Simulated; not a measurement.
# Calculated records

## CsLiSO4 (Pnma) (448 atoms): from LDA to hybrid functionals

The cell holds 448 atoms: 64 Cs, 64 Li, 64 S and 256 O. Its edges and angles: a = 17.617 Å, b = 21.797 Å, c = 18.889 Å, α = 90.0°, β = 90.0°, γ = 90.0°. It derives from CsLiSO4 (Pnma), repeated 2×4×2. CsLiSO4, space group Pnma, structure from the Crystallography Open Database, 2 x 4 x 2 conventional cells; every coordinate displaced by a Gaussian of 0.06 A.

| Item | Value |
| --- | --- |
| method | Kohn-Sham DFT, PBE, PAW (set soft_2), plane waves (and 5 further levels or steps) |
| program | unnamed code |
| settings of one run | cutoff 420 eV, 1×1×1 k-mesh, fixed occupations, threads 32, repeats 1×1×1, PAW set soft 2 |
| cost | 7 runs, 7.2 min in all on 1 × NVIDIA GB200 with 32 threads of Arm Neoverse V2, shared host (the runs of this entry) |
| notes | One k-point samples the zone, so gaps and level spacings can miss the band edges. Only the Γ point is sampled, in a cell whose shortest periodic width is 18 Å. Spin–orbit coupling is left out, which matters for the levels of the heavy elements. |
| free energy per atom | -1292.6450 eV/atom |
| density | 3.456 g/cm³ |
| pressure | 14.12 GPa |
| r.m.s. force component | 5.352 eV/Å |
| spacing of highest filled and lowest empty level | 3.463 eV |
| wall time of the 7 DFT runs | 7.2 min |

In order of size, the gap is 3.28 eV (LDA), 3.40 eV (PBEsol), 3.46 eV (PBE), 4.01 eV (r2SCAN) and 5.19 eV (HSE06). Among the changes of functional, dispersion, potentials or spin set against this reference that can be judged, functional HSE06 moves the forces most, by 481 meV/Å r.m.s. (9.0 %). Left aside here: functional HSE06, support functions (486 meV/Å).

[Hosts, paths, dates, database ids (printed as entryN), source tags and the programs' standing remarks are cut or masked in the printed files.]
